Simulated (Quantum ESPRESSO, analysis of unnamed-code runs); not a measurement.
Computed results, one entry a study.

### Vibrations at H_N in GaN (P6_3mc) from displaced atoms (Quantum ESPRESSO)

The cell holds 72 atoms: 36 Ga, 35 N and 1 H. Its edges and angles: a = 9.647 Å, b = 9.647 Å, c = 10.475 Å, α = 90.0°, β = 90.0°, γ = 120.0°. It derives from GaN. Nearest the centre at fractional (0.556, 0.444, 0.438): H35 at 0.20 Å, Ga58 at 2.13 Å, Ga34 at 2.14 Å, Ga26 at 2.14 Å, Ga33 at 2.33 Å, N59 at 3.20 Å, N67 at 3.20 Å, N27 at 3.20 Å. The cell carries charge +1.

| Item | Value |
| --- | --- |
| method | Quantum ESPRESSO plane-wave DFT, PBE, GBRV 1.5 PBE potentials; relaxation of all atoms of a defect supercell at fixed charge in a uniform background (and 2 further levels or steps) |
| program | Quantum ESPRESSO 7.5 and analysis of the unnamed code runs 0.2.0 |
| settings of one run | cutoff 612.256 eV, 438 bands, valence N: 5.0, Ga: 19.0, H: 1.0 e, potential kinds N: us, Ga: us, H: us |
| cost | 25 runs, 2.3 h in all on 4 MPI ranks of Arm Neoverse V1, shared host (the runs of this entry) |
| notes | The cell carries charge +1 in a uniform background. Limits: harmonic modes at zero temperature, one cell at the zone centre, and PBE’s own bond lengths, which move frequencies by a few per cent; hydrogen in a bridge or a short hydrogen bond is strongly anharmonic, and modes on the outer displaced atoms depend on the cut. |
| atoms displaced | 4 |
| highest modes | 703, 556, 545, 283 (2 modes) cm⁻¹ |
| highest mode lies on | H35, share 1.00 |

The highest mode lies at 703 cm⁻¹, with a share of 1.00 on H35. In the relaxed cell the nearest neighbours of H35 are Ga58 at 2.07 Å, Ga34 at 2.08 Å and Ga26 at 2.10 Å.

[Hosts, paths, dates, database ids (printed as entryN), source tags and the programs' standing remarks are cut or masked in the printed files.]
